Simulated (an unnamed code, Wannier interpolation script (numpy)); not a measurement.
## LiHg: cost and accuracy of the Hall conductivities

Aim: repeat the whole chain for LiHg with tighter settings, and see what each step buys.

Program: the unnamed code. Level of theory: PBE, plane waves, spinors with spin–orbit coupling; Wannier interpolation. Results are calculated unless marked as measured.

Most raw output is cut from this account.

The database entry behind the starting cell differs from later determinations by our own check (0.1 to 0.3 % short, probably kX units), so it need not match the best structure at ambient conditions.

### 1. The starting structure

It takes space group Pm-3m (No. 221, cubic). The conventional cell has a = 3.287 Å, b = 3.287 Å, c = 3.287 Å, α = 90.00°, β = 90.00°, γ = 90.00°. Nearest to Li lie 8 Hg at 2.85 Å. Hg has 8 Li at 2.85 Å nearest. Farther neighbours are not listed.

The cell is taken from the Crystallography Open Database. 

### 2. Self-consistent run, the unnamed code

Without spin–orbit coupling the spin Hall conductivity of a non-magnetic crystal vanishes, so the run uses two-component states. It also sets the energy scale for the windows of the Wannier step. A path through the zone is solved too, as a test for the model.

The input, input.yaml:

```yaml
crystal:
  lattice:
    - [3.287, 0.0, 0.0]
    - [0.0, 3.287, 0.0]
    - [0.0, 0.0, 3.287]
  atoms:
    - { symbol: Li, position: [0.0, 0.0, 0.0] }
    - { symbol: Hg, position: [0.5, 0.5, 0.5] }
kpoints:
  mp_grid: { grid: [5, 5, 5] }
  band_path:
    path:
      - [0.0, 0.0, 0.0]
      - [0.0, 0.5, 0.0]
      - [0.5, 0.5, 0.0]
      - [0.0, 0.0, 0.0]
      - [0.5, 0.5, 0.5]
      - [0.0, 0.5, 0.0]
    npoints: 15
scf:
  occupations: { method: fermi_dirac, width: 0.05 }
  n_extra_bands: 15
  max_iter: 120
hamiltonian:
  xc: pbe
magnetization:
  noncollinear: true
  spin_orbit: true
output:
  write_bands: true
  eigenvalues: true
checkpoint:
  write: ck
```

Run with:

```
> dft run input.yaml --threads 4 --pin off --max-ram 9216MiB --backend cpu --events-out ev --progress --plain --runs-dir out
```

Wall time 3.5 s (4 threads of Intel Xeon Platinum 8488C (Sapphire Rapids), shared host); peak memory 0.47 GiB; 8.4 s of CPU time.

This step gave:

| Quantity | Value |
| --- | --- |
| Fermi energy | 10.85 eV |

The run, held to time reversal, converged; its Fermi energy lies at 10.85 eV on this program's zero.

### 3. Wannier functions

The dense sums are done on a tight-binding model made from this coarse mesh. The frozen window covers the Fermi energy, where the model has to be best; the outer window reaches high to give the trial orbitals states to project on.

Trial orbitals: Li 2s, Li 2p, Hg 6s, Hg 6p and Hg 5d (26 spinor functions). The windows are counted from the Fermi energy of the run before: outer to 36.5 eV above it, frozen to 2.0 eV.

input.yaml, the sections that differ from step 2:

```yaml
kpoints:
  mp_grid: { grid: [5, 5, 5] }
checkpoint:
  read: ck
output:
  wannier:
    kmesh: [4, 4, 4]
    projections:
      - { species: Li, l: s, shell: 2 }
      - { species: Li, l: p, shell: 2 }
      - { species: Hg, l: s, shell: 6 }
      - { species: Hg, l: p, shell: 6 }
      - { species: Hg, l: d, shell: 5 }
    seedname: w
    disentanglement:
      window: [2.6, 47.4]
      frozen_window: [2.6, 12.85]
      conv_tol: 1.0e-07
      mix: 1.0
    minimise: true
    conv_tol: 1.0e-05
    max_iter: 1500
    write_tb: true
# crystal, scf, hamiltonian, magnetization: as in step 2
```

The job ended after 6.7 s (4 threads; peak memory 0.58 GiB).

This step gave:

```
gauge-invariant spread                         : 19.43 Å²
total spread                                   : 24.97 Å²
line searches of the spread                    : 66
subspace iterations                            : 50
mean miss of frozen states between mesh points : 0.02744 eV
```

The run warns that some states missed the solver's threshold; the test on the path below shows whether that reached the model.

### 4. Berry-phase sums

Now the model is summed over the zone. Several meshes show the convergence; the finer ones use the symmetry of the state to skip equivalent points.

A script picks the subspace from the projections, lowers the spread by a short descent, and takes spin and orbital operators from the orthonormalised projections. Pairs of states closer than 0.02 eV are damped in the spin and orbital sums (the key broadening serves the optics alone). Meshes are rounded to multiples of the Wannier mesh, and the results are averaged over the point group, which imposes its zeros and equalities. The tops of the windows are set anew from the energies on the Wannier mesh. 

The input, berry.in:

```
seed = w
model = projections
fermi_energy = 10.85242
temperature = 100
threads = 4
electrons = 13
meshes = 28 28 28  64 64 64  96 96 96
reduce_mesh = true
outer_window = 2.6 46.12
frozen_window = 2.6 12.85
subspace_iterations = 15
spread_steps = 150
start = atomic
broadening = 0.1
bands_file = bands.tsv
path = 0 0 0  0 0.5 0  0.5 0.5 0  0 0 0  0.5 0.5 0.5  0 0.5 0
check_window = 1.5
```

Run with:

```
> python berry.py berry.in
```

The job ended after 24 s (4 threads; peak memory 0.23 GiB; 83 s of CPU time).

The model misses the run's bands near the Fermi energy by more than 50 meV r.m.s. or 400 meV, so its sums are not taken as properties.

This step gave:

- least singular value of the projections: 0.08709
- miss along the path near the Fermi energy, r.m.s.: 0.1301 eV
- miss along the path near the Fermi energy, largest: 0.3568 eV

### 5. Self-consistent run, the unnamed code

The chain is run anew with the self-consistent mesh and the top of the frozen window raised together, so their effects aren't told apart.

input.yaml, the sections that differ from step 3:

```yaml
kpoints:
  mp_grid: { grid: [6, 6, 6] }
  band_path:
    path:
      - [0.0, 0.0, 0.0]
      - [0.0, 0.5, 0.0]
      - [0.5, 0.5, 0.0]
      - [0.0, 0.0, 0.0]
      - [0.5, 0.5, 0.5]
      - [0.0, 0.5, 0.0]
    npoints: 15
output:
  write_bands: true
  eigenvalues: true
checkpoint:
  write: ck
# crystal, scf, hamiltonian, magnetization: as in step 3
```

Run with:

```
> dft run input.yaml --threads 4 --pin off --max-ram 9216MiB --backend cpu --events-out ev --progress --plain --runs-dir out
```

It took 2.3 s on 4 threads; peak memory 0.47 GiB; 8.4 s of CPU time.

Numbers from this step:

* Fermi energy: 11.31 eV

The run, held to time reversal, converged; its Fermi energy lies at 11.31 eV on this program's zero.

Against the run before, the free energy moves by -0.80 meV an atom.

### 6. Wannier functions

The Wannier step is made anew for this run.

Trial orbitals: Li 2s, Li 2p, Hg 6s, Hg 6p and Hg 5d (26 spinor functions). The windows are counted from the Fermi energy of the run before: outer to 36.5 eV above it, frozen to 3.0 eV.

input.yaml, the sections that differ from step 5:

```yaml
kpoints:
  mp_grid: { grid: [6, 6, 6] }
checkpoint:
  read: ck
output:
  wannier:
    kmesh: [4, 4, 4]
    projections:
      - { species: Li, l: s, shell: 2 }
      - { species: Li, l: p, shell: 2 }
      - { species: Hg, l: s, shell: 6 }
      - { species: Hg, l: p, shell: 6 }
      - { species: Hg, l: d, shell: 5 }
    seedname: w
    disentanglement: { window: [2.61, 47.86], frozen_window: [2.61, 14.31] }
# crystal, scf, hamiltonian, magnetization: as in step 5
```

It took 5.2 s on 4 threads; peak memory 0.59 GiB.

The run warns that some states missed the solver's threshold; the test on the path below shows whether that reached the model.

The run wrote the overlaps, projections and energies for the next step.

### 7. Berry-phase sums

The script again builds its own model from the overlaps and sums it.

berry.in, as its differences from that of step 4:

```diff
@@ -2,3 +2,3 @@
 model = projections
-fermi_energy = 10.85242
+fermi_energy = 11.30609
 temperature = 100
@@ -8,4 +8,4 @@
 reduce_mesh = true
-outer_window = 2.6 46.12
-frozen_window = 2.6 12.85
+outer_window = 2.61 46.13
+frozen_window = 2.61 14.31
 subspace_iterations = 15
```

Run with:

```
> python berry.py berry.in
```

The job ended after 23 s (4 threads; peak memory 0.23 GiB; 82 s of CPU time).

The model misses the run's bands near the Fermi energy by more than 50 meV r.m.s. or 400 meV, so its sums are not taken as properties.

This step gave:

| Quantity | Value |
| --- | --- |
| least singular value of the projections | 0.08698 |
| miss along the path near the Fermi energy, r.m.s. | 0.1104 eV |
| miss along the path near the Fermi energy, largest | 0.2759 eV |

### 8. Self-consistent run, the unnamed code

The chain is run anew with the self-consistent mesh, the Wannier mesh and the top of the frozen window raised together, so their effects aren't told apart.

input.yaml, the sections that differ from step 6:

```yaml
kpoints:
  mp_grid: { grid: [8, 8, 8] }
  band_path:
    path:
      - [0.0, 0.0, 0.0]
      - [0.0, 0.5, 0.0]
      - [0.5, 0.5, 0.0]
      - [0.0, 0.0, 0.0]
      - [0.5, 0.5, 0.5]
      - [0.0, 0.5, 0.0]
    npoints: 15
output:
  write_bands: true
  eigenvalues: true
checkpoint:
  write: ck
# crystal, scf, hamiltonian, magnetization: as in step 6
```

Run with:

```
> dft run input.yaml --threads 4 --pin off --max-ram 9216MiB --backend cpu --events-out ev --progress --plain --runs-dir out
```

It took 2.8 s on 4 threads; peak memory 0.52 GiB; 10 s of CPU time.

This step gave:

```yaml
fermi_energy: 11.06 eV
```

The run, held to time reversal, converged; its Fermi energy lies at 11.06 eV on this program's zero.

Against the run before, the free energy moves by -12 meV an atom.

### 9. Overlaps and projections

Trial orbitals: Li 2s, Li 2p, Hg 6s, Hg 6p and Hg 5d (26 spinor functions). The windows are counted from the Fermi energy of the run before: outer to 36.5 eV above it, frozen to 4.0 eV.

input.yaml, the sections that differ from step 8:

```yaml
kpoints:
  mp_grid: { grid: [8, 8, 8] }
checkpoint:
  read: ck
output:
  wannier:
    kmesh: [5, 5, 5]
    projections:
      - { species: Li, l: s, shell: 2 }
      - { species: Li, l: p, shell: 2 }
      - { species: Hg, l: s, shell: 6 }
      - { species: Hg, l: p, shell: 6 }
      - { species: Hg, l: d, shell: 5 }
    seedname: w
    disentanglement:
      window: [2.61, 47.62]
      frozen_window: [2.61, 15.06]
      conv_tol: 1.0e-07
      mix: 1.0
    minimise: true
    conv_tol: 1.0e-05
    max_iter: 1500
    write_tb: true
# crystal, scf, hamiltonian, magnetization: as in step 8
```

Wall time 9.9 s (4 threads); peak memory 0.78 GiB; 28 s of CPU time.

This step gave:

- gauge-invariant spread: 21.20 Å²
- total spread: 27.22 Å²
- line searches of the spread: 76
- subspace iterations: 67
- mean miss of frozen states between mesh points: 0.02102 eV

The run warns that some states missed the solver's threshold; the test on the path below shows whether that reached the model.

### 10. Interpolation on dense meshes

The input, berry.in:

```
seed = w
model = projections
fermi_energy = 11.06270
temperature = 100
threads = 4
electrons = 13
meshes = 30 30 30  65 65 65  95 95 95
reduce_mesh = true
outer_window = 2.61 46.40
frozen_window = 2.61 15.06
subspace_iterations = 15
spread_steps = 150
start = atomic
l_leaves_out = 2 4  # p shells of the metals
broadening = 0.2
bands_file = bands.tsv
path = 0 0 0  0 0.5 0  0.5 0.5 0  0 0 0  0.5 0.5 0.5  0 0.5 0
check_window = 1.5
```

Run with:

```
> python berry.py berry.in
```

Elapsed: 31 s, on 4 threads; peak memory 0.37 GiB.

The model misses the run's bands near the Fermi energy by more than 50 meV r.m.s. or 400 meV, so its sums are not taken as properties.

Numbers from this step:

```
least singular value of the projections            : 0.08745
miss along the path near the Fermi energy, r.m.s.  : 0.08128 eV
miss along the path near the Fermi energy, largest : 0.1712 eV
```

### 11. Summary of results

```
comparison : none obtained
```

What this shows: Fewer than two runs gave values that stand (420 eV, SCF 5×5×5, Wannier 4×4×4: the model missed its limits, 420 eV, SCF 6×6×6, Wannier 4×4×4: the model missed its limits and 420 eV, SCF 8×8×8, Wannier 5×5×5: the model missed its limits), so the series gives no comparison.

[Logs and program files are shortened in this print: banners, set-up blocks, solver, clock and traceback lines can be left out without a mark of their own.]

[Logs are printed without paths, hosts, clocks, repeated set-up lines and the standing remarks that a program may print on its own settings, such as how far it seeks lower states.]

[Hosts, paths, dates, database ids (printed as entryN), source tags and the programs' standing remarks are cut or masked in the printed files.]

[Where a cell is said to come from a database of computed structures, the database is the Materials Project.]

[Lattice constants of own cells that a recipe calls measured were typed without a cited source.]
